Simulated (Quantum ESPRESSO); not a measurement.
## λ and ρ(T) of ZrN (Fm-3m) from pw.x, ph.x and EPW

Aim: the electron–phonon coupling and the phonon-limited resistivity of ZrN (Fm-3m), by Wannier interpolation to fine meshes.

Main program and level: Quantum ESPRESSO 7.5; DFT LDA, scalar-relativistic, plane waves, PseudoDojo 0.4.1 norm-conserving pseudopotentials.

Report form: the programs' logs are mostly left out.

## 1. The starting structure

It takes space group Fm-3m (No. 225, cubic). Conventional cell: a = 4.600 Å, b = 4.600 Å, c = 4.600 Å, α = 90.00°, β = 90.00°, γ = 90.00°. Nearest to Zr lie 6 N at 2.30 Å. N has 6 Zr at 2.30 Å nearest. Farther neighbours and most contacts between anions are not listed.

## 2. Relaxation

The cell is relaxed under the functional used for all that follows.

relax.in

```
&control
   calculation = 'vc-relax'
   prefix = 'x'
   outdir = './tmp'
   pseudo_dir = './pseudo'
   tprnfor = .true.
   tstress = .true.
   etot_conv_thr = 1.0d-05
   forc_conv_thr = 4.0d-04
/
&system
   ibrav = 0
   nat = 2
   ntyp = 2
   ecutwfc = 84.0
   occupations = 'smearing'
   smearing = 'mv'
   degauss = 0.02
/
&electrons
   conv_thr = 1.0d-11
/
&ions
/
&cell
   press_conv_thr = 0.4
/
ATOMIC_SPECIES
 Zr     91.2240  Zr.upf
 N      14.0070  N.upf
CELL_PARAMETERS angstrom
     0.000000000    2.300000000    2.300000000
     2.300000000    0.000000000    2.300000000
     2.300000000    2.300000000    0.000000000
ATOMIC_POSITIONS crystal
 Zr     0.500000000   0.500000000   0.500000000
 N      0.000000000   0.000000000   0.000000000
K_POINTS automatic
 9 9 9 0 0 0
```

Started as:

```
$ OMP_NUM_THREADS=1 mpirun -n 8 pw.x -nk 8 -in relax.in > relax.out
```

Wall time 25 s (8 MPI ranks of Arm Neoverse N1, shared host); 3.3 min of CPU time.

Numbers from this step:

| Quantity | Value |
| --- | --- |
| free energy | -1665.2215 eV |
| pressure | -0.017 GPa |
| volume per atom | 11.59 Å³/atom |

The volume ends at 11.59 Å³ an atom, -4.7 % from the start.

## 3. Ground state

Linear response needs a tightly converged ground state.

scf.in

```
&control
   calculation = 'scf'
   prefix = 'x'
   outdir = './tmp'
   pseudo_dir = './pseudo'
   tprnfor = .true.
   tstress = .true.
/
&system
   ibrav = 0
   nat = 2
   ntyp = 2
   ecutwfc = 84.0
   occupations = 'smearing'
   smearing = 'mv'
   degauss = 0.02
/
&electrons
   conv_thr = 1.0d-12
/
ATOMIC_SPECIES
 Zr     91.2240  Zr.upf
 N      14.0070  N.upf
CELL_PARAMETERS angstrom
     0.000000000    2.263199100    2.263199100
     2.263199100    0.000000000    2.263199100
     2.263199100    2.263199100    0.000000000
ATOMIC_POSITIONS crystal
 Zr     0.500000000   0.500000000   0.500000000
 N      0.000000000   0.000000000   0.000000000
K_POINTS automatic
 9 9 9 0 0 0
```

Started as:

```
$ OMP_NUM_THREADS=1 mpirun -n 8 pw.x -nk 8 -in scf.in > scf.out
```

Run time: 6.9 s. Hardware: 8 MPI ranks; 54 s of CPU time.

Numbers from this step:

```
Fermi energy : 18.19 eV
```

The Fermi level lies at 18.19 eV and the pressure is -0.017 GPa.

## 4. Phonons on the coarse mesh

ph.x gives the dynamical matrices and the changes of the potential on a coarse q mesh, which EPW interpolates.

ph.in

```
phonons
&inputph
   prefix = 'x'
   outdir = './tmp'
   tr2_ph = 1.0d-14
   fildyn = 'x.dyn'
   fildvscf = 'dvscf'
   ldisp = .true.
   nq1 = 3
   nq2 = 3
   nq3 = 3
   alpha_mix(1) = 0.5
   amass(1) = 91.224
   amass(2) = 14.007
/
```

Started as:

```
$ OMP_NUM_THREADS=1 mpirun -n 8 ph.x -nk 8 -in ph.in > ph.out
```

It took 12 min on 8 MPI ranks.

This step gave:

```yaml
lowest_frequency_off_the_zone_centre: 156.1 cm⁻¹
largest_magnitude_of_the_acoustic_modes_at_the_zone_centre_before_the_sum_rule: 9.771 cm⁻¹
```

Frequencies at the irreducible wavevectors:

```csv
q1,q2,q3,star,mode 1 (cm⁻¹),mode 2 (cm⁻¹),mode 3 (cm⁻¹),mode 4 (cm⁻¹),mode 5 (cm⁻¹),mode 6 (cm⁻¹)
0,0,0,1,-9.8,-9.8,-9.8,507.4,507.4,507.4
0,0,0.3333,8,156.1,156.1,241.1,510.2,523.6,523.6
0,0.3333,0.3333,6,180.5,180.5,202,500,500,505.9
0,0.3333,-0.3333,12,178.1,206.5,226.7,477.1,506.3,528.4
```

The lowest mode off the zone centre lies at 156 cm⁻¹ and the highest of all solved modes at 528 cm⁻¹, so the solved wavevectors are stable. The acoustic modes at the centre lie within 9.8 cm⁻¹ of zero before the sum rule is imposed.

## 5. Bands for the check

Bands on a path serve later as the test of the Wannier interpolation; inside the frozen window, points that lie on the coarse mesh match by construction, and those between them test it.

bands.in

```
&control
   calculation = 'bands'
   prefix = 'x'
   outdir = './tmp'
   pseudo_dir = './pseudo'
   verbosity = 'high'
/
&system
   ibrav = 0
   nat = 2
   ntyp = 2
   ecutwfc = 84.0
   occupations = 'smearing'
   smearing = 'mv'
   degauss = 0.02
   nbnd = 41
/
&electrons
   conv_thr = 1.0d-10
/
ATOMIC_SPECIES
 Zr     91.2240  Zr.upf
 N      14.0070  N.upf
CELL_PARAMETERS angstrom
     0.000000000    2.263199100    2.263199100
     2.263199100    0.000000000    2.263199100
     2.263199100    2.263199100    0.000000000
ATOMIC_POSITIONS crystal
 Zr     0.500000000   0.500000000   0.500000000
 N      0.000000000   0.000000000   0.000000000
K_POINTS crystal
38
 0.37500000 0.37500000 0.75000000 0.02631579
 0.34615385 0.34615385 0.69230769 0.02631579
 0.31730769 0.31730769 0.63461538 0.02631579
 0.28846154 0.28846154 0.57692308 0.02631579
[the list of k-points goes on]
```

Started as:

```
$ OMP_NUM_THREADS=1 mpirun -n 8 pw.x -nk 8 -in bands.in > bands.out
```

The job ended after 10 s (8 MPI ranks; 83 s of CPU time).

## 6. States on the coarse mesh

Wannier functions need the states on a full uniform k mesh, and the couplings need it to be a multiple of the q mesh.

nscf.in

```
&control
   calculation = 'nscf'
   prefix = 'x'
   outdir = './tmp'
   pseudo_dir = './pseudo'
   verbosity = 'high'
/
&system
   ibrav = 0
   nat = 2
   ntyp = 2
   ecutwfc = 84.0
   occupations = 'smearing'
   smearing = 'mv'
   degauss = 0.02
   nbnd = 41
/
&electrons
   conv_thr = 1.0d-11
/
ATOMIC_SPECIES
 Zr     91.2240  Zr.upf
 N      14.0070  N.upf
CELL_PARAMETERS angstrom
     0.000000000    2.263199100    2.263199100
     2.263199100    0.000000000    2.263199100
     2.263199100    2.263199100    0.000000000
ATOMIC_POSITIONS crystal
 Zr     0.500000000   0.500000000   0.500000000
 N      0.000000000   0.000000000   0.000000000
K_POINTS crystal
729
 0.00000000 0.00000000 0.00000000 0.00137174
 0.00000000 0.00000000 0.11111111 0.00137174
 0.00000000 0.00000000 0.22222222 0.00137174
 0.00000000 0.00000000 0.33333333 0.00137174
[the list of k-points goes on]
```

Started as:

```
$ OMP_NUM_THREADS=1 mpirun -n 8 pw.x -nk 8 -in nscf.in > nscf.out
```

The job ended after 3.1 min (8 MPI ranks).

## 7. Wannier functions and couplings

Projections Zr s, d and N p start 9 Wannier functions; states up to 2.5 eV over the Fermi level are frozen, and the projected functions are kept without the localisation step. Hamiltonian, force constants and couplings go to real space.

epw1.in

```
--
&inputepw
   prefix = 'x'
   outdir = './tmp'
   dvscf_dir = './save'
   elph = .true.
   etf_mem = 1
   nbndsub = 9
   bands_skipped = 'exclude_bands = 1-5'
   use_ws = .true.
   vme = 'wannier'
   asr_typ = 'crystal'
   nk1 = 9
   nk2 = 9
   nk3 = 9
   nq1 = 3
   nq2 = 3
   nq3 = 3
   amass(1) = 91.224
   amass(2) = 14.007
   epwwrite = .true.
   epwread = .false.
   wannierize = .true.
   num_iter = 0
   dis_win_max = 58.19
   dis_froz_max = 20.688
   proj(1) = 'Zr:s;d'
   proj(2) = 'N:p'
   wdata(1) = 'dis_num_iter = 600'
   wdata(2) = 'guiding_centres = .true.'
   wdata(3) = 'num_print_cycles = 50'
   wdata(4) = 'dis_mix_ratio = 0.7'
   band_plot = .true.
   filkf = 'path.dat'
   filqf = 'path.dat'
   fsthick = 100.0
   efermi_read = .true.
   fermi_energy = 18.1881
/
```

Started as:

```
$ OMP_NUM_THREADS=1 mpirun -n 8 epw.x -nk 8 -in epw1.in > epw1.out
```

The job ended after 36 min (8 MPI ranks).

Numbers from this step:

```
r.m.s. error of the interpolated bands from 2 eV under to 1 eV over the Fermi level : 7.3 meV
largest error in that range                                                         : 23.6 meV
lowest interpolated frequency on the path                                           : 0 cm⁻¹
```

Electronic bands along the path, in eV, zero at the Fermi level; # counts the bands kept:

```csv
point,#1,#2,#3,#4,#5,#6,#7
K,-5.59,-4.71,-4.54,-0.72,3.60,3.90,5.62
0.46 of the way,-6.53,-5.39,-4.48,1.10,1.15,3.08,3.73
Γ,-2.67,-2.67,-2.67,-0.43,-0.43,-0.43,1.67
halfway,-5.72,-4.72,-4.72,0.69,1.14,1.14,4.98
L,-7.86,-5.87,-5.87,3.20,3.27,3.27,5.02
halfway,-6.79,-5.30,-5.22,1.55,2.00,3.90,6.09
W,-5.57,-4.75,-4.75,1.08,1.08,4.84,5.05
halfway,-4.61,-4.47,-4.47,-1.46,3.62,4.57,4.83
X,-4.49,-3.65,-3.14,-3.14,3.58,4.83,4.83
```

The same for Wannier interpolation:

```csv
point,#1,#2,#3,#4,#5,#6,#7
K,-5.59,-4.71,-4.53,-0.72,3.75,3.98,6.62
Γ,-2.67,-2.67,-2.67,-0.43,-0.43,-0.43,1.67
L,-7.87,-5.88,-5.88,3.19,3.24,3.24,8.50
W,-5.58,-4.75,-4.75,1.08,1.08,4.85,6.07
X,-4.49,-3.66,-3.13,-3.13,4.39,4.82,4.82
```

The phonon branches at the labelled points (cm⁻¹):

```csv
point,branch 1,branch 2,branch 3,branch 4,branch 5,branch 6
K,181,201,227,474,501,520
0.46 of the way,152,195,214,494,515,530
Γ,0,0,0,508,508,508
halfway,137,137,218,504,517,517
L,167,167,253,518,532,532
halfway,176,196,235,498,506,532
W,179,218,218,480,480,530
halfway,181,195,223,473,493,514
X,180,180,219,473,500,500
```

Near the Fermi level the interpolated bands miss those of pw.x by 7 meV r.m.s. and 24 meV at most, each level matched to the nearest interpolated one; the r.m.s. value is under the 60 meV set for going on.

## 8. Coupling and Tc: fine k 16×16×16, q 8×8×8, width 0.15 eV, window 0.61 eV

The couplings are interpolated to a fine mesh near the Fermi level; their sum gives α²F and λ, and the linearised gap equation gives Tc.

a2f-1.in

```
--
&inputepw
   prefix = 'x'
   outdir = './tmp'
   dvscf_dir = './save'
   elph = .true.
   etf_mem = 1
   nbndsub = 9
   bands_skipped = 'exclude_bands = 1-5'
   use_ws = .true.
   vme = 'wannier'
   asr_typ = 'crystal'
   nk1 = 9
   nk2 = 9
   nk3 = 9
   nq1 = 3
   nq2 = 3
   nq3 = 3
   amass(1) = 91.224
   amass(2) = 14.007
   epwwrite = .false.
   epwread = .true.
   wannierize = .false.
   nkf1 = 16
   nkf2 = 16
   nkf3 = 16
   nqf1 = 8
   nqf2 = 8
   nqf3 = 8
   mp_mesh_k = .true.
   ephwrite = .true.
   eliashberg = .true.
   liso = .true.
   limag = .true.
   tc_linear = .true.
   tc_linear_solver = 'lapack'
   fsthick = 0.61
   degaussw = 0.15
   degaussq = 0.5
   nqstep = 500
   muc = 0.13
   wscut = 0.3
   nsiter = 500
   nstemp = 7
   temps = 0.5 1.0 2.0 4.0 8.0 16.0 32.0
/
```

Started as:

```
$ OMP_NUM_THREADS=1 mpirun -n 8 epw.x -nk 8 -in a2f-1.in > a2f-1.out
```

The job ended after 8.4 min (8 MPI ranks; 67 min of CPU time).

This step gave:

```
coupling constant λ                  : 0.6350
log mean phonon energy ħω_log        : 34.41 meV
density of states at the Fermi level : 0.3721 states/eV a spin and cell
Fermi level on the fine mesh         : 18.19 eV
```

A2F against phonon energy; read off at these points:

```csv
phonon energy (meV),a2F
0.1,0
1.9,0
4.2,0
6.0,0
7.7,0
10.1,0.0029
11.8,0.009
13.6,0.0096
15.9,0.0165
17.7,0.0747
20.0,0.136
21.7,0.962
23.5,0.204
25.8,0.705
26.4,0.786
27.6,0.435
29.3,0.181
31.7,0.0231
33.4,0
35.2,0
37.5,0
39.3,0
41.0,0
43.3,0
45.1,0
46.8,0
49.2,0
50.9,0
52.7,0
55.0,0
56.8,0
59.1,0.325
59.7,0.401
60.9,0.778
62.6,1.50
63.2,1.55
64.9,1.20
65.5,1.24
66.7,0.0524
68.4,0
70.8,0
72.5,0
```

λ = 0.635 and ħω_log = 34.4 meV. The eigenvalue passes 1 near 10.0 K.

## 9. Resistivity: fine k 20×20×20, q 10×10×10, adaptive width, window 0.32 eV

The Boltzmann equation is solved by iteration on a fine mesh; only states within the window around the Fermi level enter.

bte-1.in

```
--
&inputepw
   prefix = 'x'
   outdir = './tmp'
   dvscf_dir = './save'
   elph = .true.
   etf_mem = 1
   nbndsub = 9
   bands_skipped = 'exclude_bands = 1-5'
   use_ws = .true.
   vme = 'wannier'
   asr_typ = 'crystal'
   nk1 = 9
   nk2 = 9
   nk3 = 9
   nq1 = 3
   nq2 = 3
   nq3 = 3
   amass(1) = 91.224
   amass(2) = 14.007
   epwwrite = .false.
   epwread = .true.
   wannierize = .false.
   nkf1 = 20
   nkf2 = 20
   nkf3 = 20
   nqf1 = 10
   nqf2 = 10
   nqf3 = 10
   mp_mesh_k = .true.
   scattering = .true.
   iterative_bte = .true.
   epmatkqread = .false.
   assume_metal = .true.
   int_mob = .false.
   carrier = .false.
   ngaussw = -99
   mob_maxiter = 200
   broyden_beta = 0.7
   fsthick = 0.32
   degaussw = 0.0
   nstemp = 6
   temps = 150 200 273 300 400 500
   restart = .false.
   selecqread = .false.
/
```

Started as:

```
$ OMP_NUM_THREADS=1 mpirun -n 8 epw.x -nk 8 -in bte-1.in > bte-1.out
```

Elapsed: 14 min, on 8 MPI ranks; 1.9 h of CPU time.

This step gave:

| Item | Value |
| --- | --- |
| iterations | 16 |
| resistivity at 300 K | 9.272 μΩ cm |

Resistivity, by row:

```csv
T (K),rho_xx (μΩ cm),rho_yy,rho_zz,"relaxation-time approximation, mean of the axes (μΩ cm)"
150,5.394,5.394,5.394,4.384
200,6.571,6.571,6.571,5.296
273,8.476,8.476,8.476,6.795
300,9.272,9.272,9.272,7.428
400,12.65,12.65,12.65,10.13
500,16.48,16.48,16.48,13.2
```

ρ(300 K) = 9.27 μΩ cm; the relaxation-time start gave 7.43. One mesh does not show convergence. The largest adaptive width printed is 0.46 eV, against a window of 0.32 eV outside which no state is counted.

## 10. Resistivity, input with a fault, fine q mesh 16×16×16, fine mesh 16×16×16

A variant of the settings follows.

bad.in, as its differences from bte-1.in of step 9:

```diff
@@ -23,8 +23,8 @@
    wannierize = .false.
-   nkf1 = 20
-   nkf2 = 20
-   nkf3 = 20
-   nqf1 = 10
-   nqf2 = 10
-   nqf3 = 10
+   nkf1 = 16
+   nkf2 = 16
+   nkf3 = 16
+   nqf1 = 16
+   nqf2 = 16
+   nqf3 = 16
    mp_mesh_k = .true.
@@ -39,3 +39,3 @@
    broyden_beta = 0.7
-   fsthick = 0.32
+   fsthick = 0.05
    degaussw = 0.0
```

Started as:

```
$ OMP_NUM_THREADS=1 mpirun -n 8 epw.x -nk 8 -in bad.in > bad.out
```

It took 12 min on 8 MPI ranks; 1.5 h of CPU time.

Numbers from this step:

* iterations: 17
* resistivity at 300 K: 6.561 μΩ cm

Resistivity, by row:

```csv
T (K),rho_xx (μΩ cm),rho_yy,rho_zz,"relaxation-time approximation, mean of the axes (μΩ cm)"
150,2.828,2.828,2.828,2.476
200,3.784,3.784,3.784,3.316
273,5.7,5.7,5.7,4.997
300,6.561,6.561,6.561,5.752
400,10.46,10.46,10.46,9.172
500,15.5,15.5,15.5,13.59
```

This input has a window narrower than the thermal spread, and its ρ(300 K) = 6.56 μΩ cm is no result.

## 11. Coupling and Tc: fine k 26×26×26, q 13×13×13, width 0.05 eV, window 0.3 eV

The sum is repeated with other meshes, delta width and window to test it.

a2f-3.in

```
--
&inputepw
   prefix = 'x'
   outdir = './tmp'
   dvscf_dir = './save'
   elph = .true.
   etf_mem = 1
   nbndsub = 9
   bands_skipped = 'exclude_bands = 1-5'
   use_ws = .true.
   vme = 'wannier'
   asr_typ = 'crystal'
   nk1 = 9
   nk2 = 9
   nk3 = 9
   nq1 = 3
   nq2 = 3
   nq3 = 3
   amass(1) = 91.224
   amass(2) = 14.007
   epwwrite = .false.
   epwread = .true.
   wannierize = .false.
   nkf1 = 26
   nkf2 = 26
   nkf3 = 26
   nqf1 = 13
   nqf2 = 13
   nqf3 = 13
   mp_mesh_k = .true.
   ephwrite = .true.
   eliashberg = .true.
   liso = .true.
   limag = .true.
   tc_linear = .true.
   tc_linear_solver = 'lapack'
   fsthick = 0.3
   degaussw = 0.05
   degaussq = 0.5
   nqstep = 500
   muc = 0.13
   wscut = 0.3
   nsiter = 500
   nstemp = 7
   temps = 0.5 1.0 2.0 4.0 8.0 16.0 32.0
/
```

Started as:

```
$ OMP_NUM_THREADS=1 mpirun -n 8 epw.x -nk 8 -in a2f-3.in > a2f-3.out
```

Wall time 23 min (8 MPI ranks); 2.8 h of CPU time.

This step gave:

* coupling constant λ: 0.7341
* log mean phonon energy ħω_log: 35.55 meV
* density of states at the Fermi level: 0.3068 states/eV a spin and cell
* Fermi level on the fine mesh: 18.21 eV

The a2F has structure finer than the step of the table below, so its rows give means over 2.5 meV, whole bins alone (the curve runs from 0.146 to 72.5 meV). Peaks (meV: height): 21.75: 0.912, 26.42: 0.789, 62.04: 1.76.

A2F against phonon energy; means over each step:

```csv
phonon energy (meV),a2F
2.5,0
5.0,2.3e-4
7.5,4.4e-4
10.0,0.00236
12.5,0.00471
15.0,0.0121
17.5,0.0344
20.0,0.199
22.5,0.521
25.0,0.477
27.5,0.640
30.0,0.324
32.5,0.0195
35.0,0
37.5,0
40.0,0
42.5,0
45.0,0
47.5,0
50.0,0
52.5,0
55.0,0
57.5,0.0600
60.0,0.685
62.5,1.64
65.0,1.16
67.5,0.0604
70.0,0
```

Tc lies where the eigenvalue is 1; mu* = 0.13. Eigenvalue against temperature:

```csv
T (K),largest eigenvalue of the linearised gap equation
0.5,3.01
1,2.598
2,2.187
4,1.778
8,1.374
16,0.9754
32,0.5862
```

λ = 0.734 and ħω_log = 35.6 meV, against 0.635 and 34.4 with fine k 16×16×16, q 8×8×8, width 0.15 eV (+16 % in λ). The eigenvalue passes 1 near 15 K.

## 12. Results

- Wannier functions, band error: 9 functions; 7 meV r.m.s.
- coupling constant λ, fine k 26×26×26, q 13×13×13, width 0.05 eV, window 0.3 eV: 0.734
- ħω_log: 35.6 meV
- Tc at μ* = 0.13, Allen–Dynes: 13 K
- resistivity at 300 K, 20×20×20: 9.27 μΩ cm, unsound

What this shows: Step 8: Twice the integral of α²F/ω over this curve gives λ = 0.64, half of it from below 27.6 meV. Step 11: The coupling constant from the curve is λ = 0.74; modes below 28.2 meV give half. Step 11: Distinct peaks of the a2F stand at 21.7, 26.4 and 62.0 meV; the one at 62.0 meV is strongest. On the finest meshes run, ZrN (Fm-3m) has λ = 0.73 and an unconverged phonon-limited resistivity of 9.27 μΩ cm at 300 K. The resistivity rests on one fine mesh, a coarse one, and its convergence is untested: it is no result for this metal. On the finest mesh the adaptive width still reaches 0.46 eV against a window of 0.32 eV; the window, which cuts off final states, was not widened. N(E_F) runs from 0.31 to 0.37 states/eV a spin over these sums; λ is quoted for fine k 26×26×26, q 13×13×13, width 0.05 eV, and it is not converged. The Eliashberg Tc is interpolated in log T between temperatures a factor of two apart, and its μ* acts up to a cut-off of 0.3 eV, so it weighs less than the same number in Allen and Dynes's formula. The relaxed volume lies -4.7 % from the database entry, which shifts the phonons and with them λ and ρ. Over the sums on sound settings, λ spans 0.635 to 0.734, and the Allen–Dynes Tc 8.1 to 13 K. Between 150 and 500 K the resistivity rises by a factor of 3.05, against 3.33 for a straight line through the origin; phonon scattering should fall faster than that line on cooling, so the temperature dependence is not converged. The q mesh of ph.x (3×3×3), the k mesh and smearing of the ground state (9×9×9) and EPW's coarse k mesh (9×9×9) were not varied. Only scattering by harmonic phonons counts; impurities, grain boundaries and thermal expansion are left out, and μ* is typed.

[The logs of pw.x and epw.x are selected lines.]

[Logs are printed without paths, hosts, clocks, repeated set-up lines and the standing remarks that a program may print on its own settings, such as how far it seeks lower states.]

[Hosts, paths, dates, database ids (printed as entryN), source tags and the programs' standing remarks are cut or masked in the printed files.]
